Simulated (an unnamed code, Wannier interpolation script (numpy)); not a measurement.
## Ni: cost and accuracy of the Hall conductivities

Cheaper and tighter settings are run for Ni. Which results move, and what do they cost?

Calculated with the unnamed code; PBE, plane waves, spinors with spin–orbit coupling; Wannier interpolation.

**What experiment says.** Anomalous Hall conductivity: -646 S/cm (counted along the magnetisation); bulk nickel, as quoted in X. Wang, D. Vanderbilt, J. R. Yates and I. Souza, arXiv:0708.0858 (2007), Table II.

This is a report of a sequence of runs, with most program output left out.

**1. Starting point**

The structure is cubic, space group Fm-3m (No. 225). The conventional cell has a = 3.524 Å, b = 3.524 Å, c = 3.524 Å, α = 90.00°, β = 90.00°, γ = 90.00°. Nearest to Ni lie 12 Ni at 2.49 Å.

The cell is taken from the Crystallography Open Database. 

**2. SCF on spinors, the unnamed code**

Anomalous and spin Hall currents need spin–orbit coupling here, so the states are spinors from the start. The run fixes the density and the energy scale for the windows of the Wannier step. With the coupling on, the direction of the moments lowers the symmetry and decides which components may be finite. A path through the zone is solved too, as a test for the model.

Starting order: parallel moments, majority spin along (0.00, 0.00, 1.00).

Contents of input.yaml:

```yaml
crystal:
  lattice:
    - [0.0, 1.761935, 1.761935]
    - [1.761935, 0.0, 1.761935]
    - [1.761935, 1.761935, 0.0]
  atoms:
    - { symbol: Ni, position: [0.0, 0.0, 0.0], spin: 1.0, spin_axis: [0.0, 0.0, 1.0] }
kpoints:
  mp_grid: { grid: [8, 8, 8] }
  band_path:
    path:
      - [0.0, 0.0, 0.0]
      - [0.5, 0.0, 0.5]
      - [0.625, 0.25, 0.625]
      - [0.375, 0.375, 0.75]
      - [0.0, 0.0, 0.0]
      - [0.5, 0.5, 0.5]
    npoints: 15
scf:
  occupations: { method: fermi_dirac, width: 0.05 }
  n_extra_bands: 10
  max_iter: 120
hamiltonian:
  xc: pbe
  pseudopotentials: { kind: nc_fr }
magnetization:
  noncollinear: true
  spin_orbit: true
basis:
  ecutwfc: 930.0
output:
  write_bands: true
  eigenvalues: true
checkpoint:
  write: ck
```

Launch:

```console
> dft run input.yaml --threads 2 --pin off --max-ram 5120MiB --backend cpu --events-out ev --progress --plain --runs-dir out
```

The job ended after 14 s (2 threads of Arm Neoverse V1, shared host; peak memory 0.33 GiB).

This step gave:

- Fermi energy: 18.46 eV
- magnetization: 0.6961 μB

The run ends ferromagnetic, in the typed pattern.

The cutoff lies under the one recommended for these potentials, to save time; total energies need not be converged at it.

**3. The Wannier set**

The dense sums are done on a tight-binding model made from this coarse mesh. The frozen window covers the Fermi energy, where the model has to be best; the outer window reaches high to give the trial orbitals states to project on.

Trial orbitals: Ni 4s, Ni 4p and Ni 3d (18 spinor functions). The windows are counted from the Fermi energy of the run before: outer to 48.0 eV above it, frozen to 2.0 eV.

input.yaml, the sections that differ from step 2:

```yaml
kpoints:
  mp_grid: { grid: [8, 8, 8] }
checkpoint:
  read: ck
  post_process_only: true
output:
  wannier:
    kmesh: [5, 5, 5]
    projections:
      - { species: Ni, l: s, shell: 4 }
      - { species: Ni, l: p, shell: 4 }
      - { species: Ni, l: d, shell: 3 }
    seedname: w
    disentanglement:
      window: [9.22, 66.46]
      frozen_window: [9.22, 20.46]
      conv_tol: 1.0e-07
      mix: 0.5
    minimise: true
    conv_tol: 1.0e-05
    max_iter: 1500
    write_tb: true
    ahc: { kmesh: [25, 25, 25], sigma_tolerance_s_per_cm: 10.0 }
# crystal, scf, hamiltonian, magnetization, basis: as in step 2
```

It took 2.4 min on 2 threads; peak memory 0.46 GiB.

Numbers from this step:

```
gauge-invariant spread                         : 9.047 Å²
total spread                                   : 11.66 Å²
line searches of the spread                    : 41
subspace iterations                            : 54
mean miss of frozen states between mesh points : 0.01608 eV
```

**4. Sums over the zone**

The Berry curvature peaks sharply where spin–orbit coupling splits states near the Fermi energy, so the sum is repeated on finer meshes, and a temperature smooths the occupation step.

A script picks the subspace from the projections, lowers the spread by a short descent, and takes spin and orbital operators from the orthonormalised projections. Pairs of states closer than 0.02 eV are damped in the spin and orbital sums (the key broadening serves the optics alone). Meshes are rounded to multiples of the Wannier mesh, and the results are averaged over the point group, which imposes its zeros and equalities. The tops of the windows are set anew from the energies on the Wannier mesh. Vectors are given as (σ_yz, σ_zx, σ_xy). The axis is that of the majority spin, which the programs print as a positive magnetization (up less down electrons); the magnetic moment of electrons points against their spin, so papers that count along it give the other sign.

Contents of berry.in:

```
seed = w
model = projections
fermi_energy = 18.46384
temperature = 100
threads = 2
electrons = 10
moments = 0.000 0.000 0.710
meshes = 30 30 30  60 60 60  90 90 90
reduce_mesh = true
outer_window = 9.22 60.13
frozen_window = 9.22 20.46
subspace_iterations = 15
spread_steps = 150
start = atomic
broadening = 0.05
plane = -0.0 -0.5 -0.5  0 1 0  0 0 1
plane_points = 61
node_window = 0.2
node_mesh = 14
tight_binding_limit = true
bands_file = bands.tsv
path = 0 0 0  0.5 0 0.5  0.625 0.25 0.625  0.375 0.375 0.75  0 0 0  0.5 0.5 0.5
check_window = 1.5
```

Launch:

```console
> python berry.py berry.in
```

The job ended after 44 s (2 threads; peak memory 0.22 GiB; 79 s of CPU time).

The model follows the run's bands within 1.5 eV of the Fermi energy to 33 meV r.m.s. and 195 meV at worst, inside the 50 and 400 meV that were set as limits.

On the meshes from coarse to fine the Hall conductivity along the spin axis at 100 K reads 2565, 3211 and 2819 S/cm. The last step changes it by about 14 %, so the sum is not converged.

On the meshes from coarse to fine the spin Hall component z:xy at 100 K reads 1443, 1587 and 1506 (hbar/e) S/cm. The last step changes it by about 5 %.

T = 100 K, mesh [90, 90, 90]. The anomalous Hall conductivity, xy by shift of the Fermi energy, zero at the neutral filling:

```csv
shift of the Fermi energy (eV),"anomalous Hall conductivity, xy (S/cm)"
-1.50,-1608
-1.40,-923
-1.35,-356
-1.25,-587
-1.20,-773
-1.10,-1286
-1.00,-1699
-0.95,-1844
-0.85,-3454
-0.75,-3381
-0.70,-2841
-0.60,-936
-0.55,-750
-0.45,-453
-0.35,-241
-0.30,-108
-0.20,213
-0.10,1025
-0.05,2028
0.00,2819
0.05,2532
0.10,1844
0.20,1278
0.30,749
0.35,504
0.45,311
0.55,229
0.60,204
0.70,160
0.75,147
0.85,121
0.95,102
1.00,94.4
1.10,80.9
1.20,70.3
1.25,65.9
1.35,58.1
1.40,54.8
1.50,49
```

T = 100 K, mesh [90, 90, 90]. Table of spin Hall conductivity, z:xy by shift of the Fermi energy, zero at the neutral filling:

```csv
shift of the Fermi energy (eV),"spin Hall conductivity, z:xy ((hbar/e) S/cm)"
-1.50,-752
-1.40,-626
-1.35,-642
-1.25,-389
-1.20,-293
-1.10,-224
-1.00,-25.8
-0.95,317
-0.85,1450
-0.75,1396
-0.70,670
-0.60,241
-0.55,223
-0.45,218
-0.35,257
-0.30,300
-0.20,434
-0.10,775
-0.05,1203
0.00,1506
0.05,1502
0.10,1264
0.20,811
0.30,511
0.35,379
0.45,270
0.55,218
0.60,201
0.70,171
0.75,161
0.85,142
0.95,126
1.00,120
1.10,108
1.20,98.6
1.25,94.3
1.35,86.8
1.40,83.3
1.50,77.2
```

**5. SCF on spinors, the unnamed code**

The chain is run anew with the cutoff, the self-consistent mesh, the Wannier mesh and the top of the frozen window raised together, so their effects aren't told apart.

Starting order: parallel moments, majority spin along (0.00, 0.00, 1.00).

input.yaml, the sections that differ from step 3:

```yaml
kpoints:
  mp_grid: { grid: [10, 10, 10] }
  band_path:
    path:
      - [0.0, 0.0, 0.0]
      - [0.5, 0.0, 0.5]
      - [0.625, 0.25, 0.625]
      - [0.375, 0.375, 0.75]
      - [0.0, 0.0, 0.0]
      - [0.5, 0.5, 0.5]
    npoints: 15
basis:
  ecutwfc: 1070.0
output:
  write_bands: true
  eigenvalues: true
checkpoint:
  write: ck
# crystal, scf, hamiltonian, magnetization: as in step 3
```

Launch:

```console
> dft run input.yaml --threads 2 --pin off --max-ram 5120MiB --backend cpu --events-out ev --progress --plain --runs-dir out
```

Elapsed: 23 s, on 2 threads; peak memory 0.4 GiB; 46 s of CPU time.

Read from the output:

```yaml
fermi_energy: 18.50 eV
magnetization: 0.7236 μB
```

The run ends ferromagnetic, in the typed pattern.

Against the run before, the free energy moves by -1084 meV an atom.

**6. The Wannier set**

The Wannier step is made anew for this run.

Trial orbitals: Ni 4s, Ni 4p and Ni 3d (18 spinor functions). The windows are counted from the Fermi energy of the run before: outer to 48.0 eV above it, frozen to 3.0 eV.

input.yaml, the sections that differ from step 5:

```yaml
kpoints:
  mp_grid: { grid: [10, 10, 10] }
checkpoint:
  read: ck
  post_process_only: true
output:
  wannier:
    kmesh: [7, 7, 7]
    projections:
      - { species: Ni, l: s, shell: 4 }
      - { species: Ni, l: p, shell: 4 }
      - { species: Ni, l: d, shell: 3 }
    seedname: w
    disentanglement:
      window: [9.21, 66.5]
      frozen_window: [9.21, 21.5]
      conv_tol: 1.0e-07
      mix: 1.0
    minimise: true
    conv_tol: 1.0e-05
    max_iter: 1500
    write_tb: true
    ahc: { kmesh: [21, 21, 21], sigma_tolerance_s_per_cm: 50.0 }
# crystal, scf, hamiltonian, magnetization, basis: as in step 5
```

Elapsed: 91 s, on 2 threads; peak memory 1 GiB.

Read from the output:

* gauge-invariant spread: 9.517 Å²
* total spread: 12.21 Å²
* line searches of the spread: 48
* subspace iterations: 41
* mean miss of frozen states between mesh points: 0.007136 eV

The run warns that some states missed the solver's threshold; the test on the path below shows whether that reached the model.

**7. Interpolation on dense meshes**

The script again builds its own model from the overlaps and sums it.

Contents of berry.in:

```
seed = w
model = projections
fermi_energy = 18.50460
temperature = 100
threads = 2
electrons = 10
moments = 0.000 0.000 0.737
meshes = 28 28 28  56 56 56  91 91 91
reduce_mesh = true
outer_window = 9.21 59.97
frozen_window = 9.21 21.50
subspace_iterations = 15
spread_steps = 150
start = atomic
l_leaves_out = 2  # p shells of the metals
broadening = 0.1
plane = -0.0 -0.5 -0.5  0 1 0  0 0 1
plane_points = 61
node_window = 0.2
node_mesh = 14
tight_binding_limit = true
bands_file = bands.tsv
path = 0 0 0  0.5 0 0.5  0.625 0.25 0.625  0.375 0.375 0.75  0 0 0  0.5 0.5 0.5
check_window = 1.5
```

Launch:

```console
> python berry.py berry.in
```

Wall time 55 s (2 threads); peak memory 0.49 GiB.

The model follows the run's bands within 1.5 eV of the Fermi energy to 12 meV r.m.s. and 102 meV at worst, inside the 50 and 400 meV that were set as limits.

On the meshes from coarse to fine the Hall conductivity along the spin axis at 100 K reads 2326, 3134 and 2375 S/cm. The last step changes it by about 32 %, so the sum is not converged.

On the meshes from coarse to fine the spin Hall component z:xy at 100 K reads 1305, 1710 and 1353 (hbar/e) S/cm. The last step changes it by about 26 %, so the sum is not converged.

**8. SCF on spinors, the unnamed code**

Starting order: parallel moments, majority spin along (0.00, 0.00, 1.00).

input.yaml, the sections that differ from step 6:

```yaml
kpoints:
  mp_grid: { grid: [13, 13, 13] }
  band_path:
    path:
      - [0.0, 0.0, 0.0]
      - [0.5, 0.0, 0.5]
      - [0.625, 0.25, 0.625]
      - [0.375, 0.375, 0.75]
      - [0.0, 0.0, 0.0]
      - [0.5, 0.5, 0.5]
    npoints: 15
basis:
  ecutwfc: 1330.0
output:
  write_bands: true
  eigenvalues: true
checkpoint:
  write: ck
# crystal, scf, hamiltonian, magnetization: as in step 6
```

Launch:

```console
> dft run input.yaml --threads 2 --pin off --max-ram 5120MiB --backend cpu --events-out ev --progress --plain --runs-dir out
```

Run time: 59 s. Hardware: 2 threads; peak memory 0.61 GiB; 2 min of CPU time.

Numbers from this step:

| Property | Result |
| --- | --- |
| Fermi energy | 18.49 eV |
| magnetization | 0.6328 μB |

The run ends ferromagnetic, in the typed pattern.

Against the run before, the free energy moves by -128 meV an atom.

**9. The Wannier set**

Trial orbitals: Ni 4s, Ni 4p and Ni 3d (18 spinor functions). The windows are counted from the Fermi energy of the run before: outer to 48.0 eV above it, frozen to 4.0 eV.

input.yaml, the sections that differ from step 8:

```yaml
kpoints:
  mp_grid: { grid: [13, 13, 13] }
checkpoint:
  read: ck
  post_process_only: true
output:
  wannier:
    kmesh: [8, 8, 8]
    projections:
      - { species: Ni, l: s, shell: 4 }
      - { species: Ni, l: p, shell: 4 }
      - { species: Ni, l: d, shell: 3 }
    seedname: w
    disentanglement:
      window: [9.21, 66.49]
      frozen_window: [9.21, 22.49]
      conv_tol: 1.0e-07
      mix: 1.0
    minimise: true
    conv_tol: 1.0e-05
    max_iter: 1500
    write_tb: true
    ahc: { kmesh: [24, 24, 24], sigma_tolerance_s_per_cm: 10.0 }
# crystal, scf, hamiltonian, magnetization, basis: as in step 8
```

The job ended after 3.7 min (2 threads; peak memory 1.8 GiB; 7.3 min of CPU time).

This step gave:

* gauge-invariant spread: 9.714 Å²
* total spread: 12.48 Å²
* line searches of the spread: 53
* subspace iterations: 47
* mean miss of frozen states between mesh points: 0.004819 eV

The run warns that some states missed the solver's threshold; the test on the path below shows whether that reached the model.

**10. Berry-phase sums**

Contents of berry.in:

```
seed = w
model = projections
fermi_energy = 18.49342
temperature = 100
threads = 2
electrons = 10
moments = -0.000 0.000 0.647
meshes = 24 24 24  56 56 56  88 88 88
reduce_mesh = true
outer_window = 9.21 59.93
frozen_window = 9.21 22.49
subspace_iterations = 15
spread_steps = 150
start = atomic
l_leaves_out = 2  # p shells of the metals
broadening = 0.1
plane = -0.5 -0.0 -0.5  1 0 0  0 0 1
plane_points = 61
node_window = 0.2
node_mesh = 14
tight_binding_limit = true
bands_file = bands.tsv
path = 0 0 0  0.5 0 0.5  0.625 0.25 0.625  0.375 0.375 0.75  0 0 0  0.5 0.5 0.5
check_window = 1.5
```

Launch:

```console
> python berry.py berry.in
```

Wall time 68 s (2 threads); peak memory 0.7 GiB; 1.8 min of CPU time.

The model follows the run's bands within 1.5 eV of the Fermi energy to 6.3 meV r.m.s. and 58 meV at worst, inside the 50 and 400 meV that were set as limits.

On the meshes from coarse to fine the Hall conductivity along the spin axis at 100 K reads 2346, 2849 and 2406 S/cm. The last step changes it by about 18 %, so the sum is not converged.

On the meshes from coarse to fine the spin Hall component z:xy at 100 K reads 1342, 1607 and 1413 (hbar/e) S/cm. The last step changes it by about 14 %, so the sum is not converged.

**11. Side by side**

```csv
run,Hall conductivity along the spin axis (S/cm),spin Hall conductivity ((hbar/e) S/cm),"miss along the path near the Fermi energy, r.m.s. (eV)",core-minutes
"930 eV, SCF 8×8×8, Wannier 5×5×5",2819,1506,0.0327,6.7
"1070 eV, SCF 10×10×10, Wannier 7×7×7",2375,1353,0.0125,5.6
"1330 eV, SCF 13×13×13, Wannier 8×8×8",2406,1413,0.00625,12
```

The runs together. The anomalous Hall conductivity by shift of the Fermi energy, zero at the neutral filling:

```csv
shift of the Fermi energy (eV),"930 eV, SCF 8×8×8, Wannier 5×5×5 (S/cm)","1070 eV, SCF 10×10×10, Wannier 7×7×7 (S/cm)","1330 eV, SCF 13×13×13, Wannier 8×8×8 (S/cm)"
-1.50,-1608,-1341,-1230
-1.35,-356,-464,-454
-1.20,-773,-774,-472
-1.05,-1614,-1505,-1181
-0.95,-1844,-2023,-1349
-0.80,-3487,-2985,-3834
-0.65,-1536,-1387,-2753
-0.50,-595,-388,-665
-0.35,-241,-21.8,-210
-0.20,213,424,336
-0.05,2028,2532,2142
0.00,2819,2375,2406
0.05,2532,1855,1972
0.20,1278,1308,1283
0.35,504,639,595
0.50,267,272,261
0.65,183,187,176
0.80,133,138,129
0.95,102,106,99.2
1.05,86.5,90.1,84.6
1.20,70.3,72.5,67.7
1.35,58.1,59.6,55
1.50,49,49.9,46.4
```

**12. What came out**

```
Hall conductivity along the spin axis, 930 eV, SCF 8×8×8, Wannier 5×5×5     : 2819 S/cm, in doubt
Hall conductivity along the spin axis, 1070 eV, SCF 10×10×10, Wannier 7×7×7 : 2375 S/cm, in doubt
Hall conductivity along the spin axis, 1330 eV, SCF 13×13×13, Wannier 8×8×8 : 2406 S/cm, in doubt
```

In words: From the first to the last of the runs compared the Hall conductivity along the spin axis goes from 2819 to 2406 S/cm, at 1.7 times the cost; the last two runs differ by about 31, less than the last mesh step of their own sums (759), so at the Fermi energy no effect of these settings is shown. In doubt for 930 eV, SCF 8×8×8, Wannier 5×5×5: the Hall value (not converged in the mesh). In doubt for 1070 eV, SCF 10×10×10, Wannier 7×7×7: the Hall value (not converged in the mesh) and the spin Hall value (not converged in the mesh). In doubt for 1330 eV, SCF 13×13×13, Wannier 8×8×8: the Hall value (not converged in the mesh) and the spin Hall value (not converged in the mesh). The key l_leaves_out is set in some of the runs alone, so the orbital Hall values in their logs rest on different operators. The spin Hall value goes 1506 → 1353? → 1413? (? marks a value in doubt). Even the last cutoff lies under the one recommended for the potentials. The net moment goes 0.70 → 0.72 → 0.63 μB, and the miss along the path 33 → 12 → 6.3 meV. Only the intrinsic part is computed; wherever there are carriers, scattering adds side-jump and skew parts of either sign. The typed magnetic state was kept.

Computed beside measured (counted along the magnetisation):

```csv
run,computed (S/cm),measured,ratio
"930 eV, SCF 8×8×8, Wannier 5×5×5",-2819,-646,4.36
"1070 eV, SCF 10×10×10, Wannier 7×7×7",-2375,-646,3.68
"1330 eV, SCF 13×13×13, Wannier 8×8×8",-2406,-646,3.72
```

Verdict: The last run gives 3.72 of the measured value, a clear miss. The cited paper computes -2203 S/cm itself, close to the value here, so the miss is not peculiar to this run. The direction of the moments in the measurement isn't matched here. Measured values hold side-jump and skew-scattering parts, disorder and temperature, and differ between samples; the intrinsic part is sensitive to where the functional puts states near the Fermi energy.

[Logs and program files are shortened in this print: banners, set-up blocks, solver, clock and traceback lines can be left out without a mark of their own.]

[Logs are printed without paths, hosts, clocks, repeated set-up lines and the standing remarks that a program may print on its own settings, such as how far it seeks lower states.]

[Hosts, paths, dates, database ids (printed as entryN), source tags and the programs' standing remarks are cut or masked in the printed files.]

[Where a cell is said to come from a database of computed structures, the database is the Materials Project.]

[Lattice constants of own cells that a recipe calls measured were typed without a cited source.]
